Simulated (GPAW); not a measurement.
Two runs on CsGeBr3 (Pm-3m).

```cif
data_structure
_symmetry_space_group_name_H-M 'P 1'
_symmetry_Int_Tables_number 1
_cell_length_a 5.5333
_cell_length_b 5.5333
_cell_length_c 5.5333
_cell_angle_alpha 90.000
_cell_angle_beta 90.000
_cell_angle_gamma 90.000
_cell_volume 169.42
loop_
_atom_site_label
_atom_site_type_symbol
_atom_site_fract_x
_atom_site_fract_y
_atom_site_fract_z
_atom_site_occupancy
Cs1 Cs 0.00000 0.00000 0.00000 1
Ge2 Ge 0.50000 0.50000 0.50000 1
Br3 Br 0.50000 0.50000 0.00000 1
Br4 Br 0.50000 0.00000 0.50000 1
Br5 Br 0.00000 0.50000 0.50000 1
```

The cell and positions are those that the Materials Project relaxed with its own functionals (PBE, PBE+U or r2SCAN), kept fixed. Spin-orbit coupling is left out unless a run names it.

The first (GPAW, G0W0 on LDA, PAW, 2×2×2 mesh, 265 bands, screening to 78 eV, Godby-Needs plasmon pole) moved the gap on the mesh from 0.52 eV to 1.22 eV.

What gap does the second give (GPAW, G0W0 on LDA, PAW, 2×2×2 mesh, 265 bands, screening to 78 eV, full frequency, Hilbert transform)?

1.19 eV, that is −0.03 eV from the first. These two treatments agree here; that need not hold for other pole counts or grids.

These stock PAW sets were not made for GW; the filled d or f shell of Br and Ge lies in the frozen core, which bears on start and correction.

In the G0W0 run levels were corrected at 2 k points alone, so a gap called «on the mesh» is the least over those, and an edge elsewhere would be missed.

Wall times in the study that this comes from, which may hold more runs than are used here (GPAW, LDA, CsGeBr3, 5 atoms, cutoff 450 eV), all on 4 MPI ranks of Arm Neoverse V2, shared host:

| run | k-mesh | bands | screening cutoff | frequencies | wall time |
| --- | --- | --- | --- | --- | --- |
| SCF | 4×4×4 | – | – | – | 7.4 s |
| states at fixed density | 2×2×2 | 580 | – | – | 46 s |
| G0W0 | 2×2×2 | 265 | 78 eV | plasmon pole | 24 s |
| G0W0 | 2×2×2 | 265 | 78 eV | full frequency | 1.7 min |

Each time is that of one step. Some steps read the files of earlier runs, which need not all be listed here.

[Paths, hosts, dates, memory and timing lines, banners, echoed tables and standing remarks are left out of the program output.]

[Logs are printed without paths, hosts, clocks, repeated set-up lines and the standing remarks that a program may print on its own settings, such as how far it seeks lower states.]

[Runs of the session that timed out or met a known fault of the program may be left out.]

[Hosts, paths, dates, database ids (printed as entryN), source tags and the programs' standing remarks are cut or masked in the printed files.]
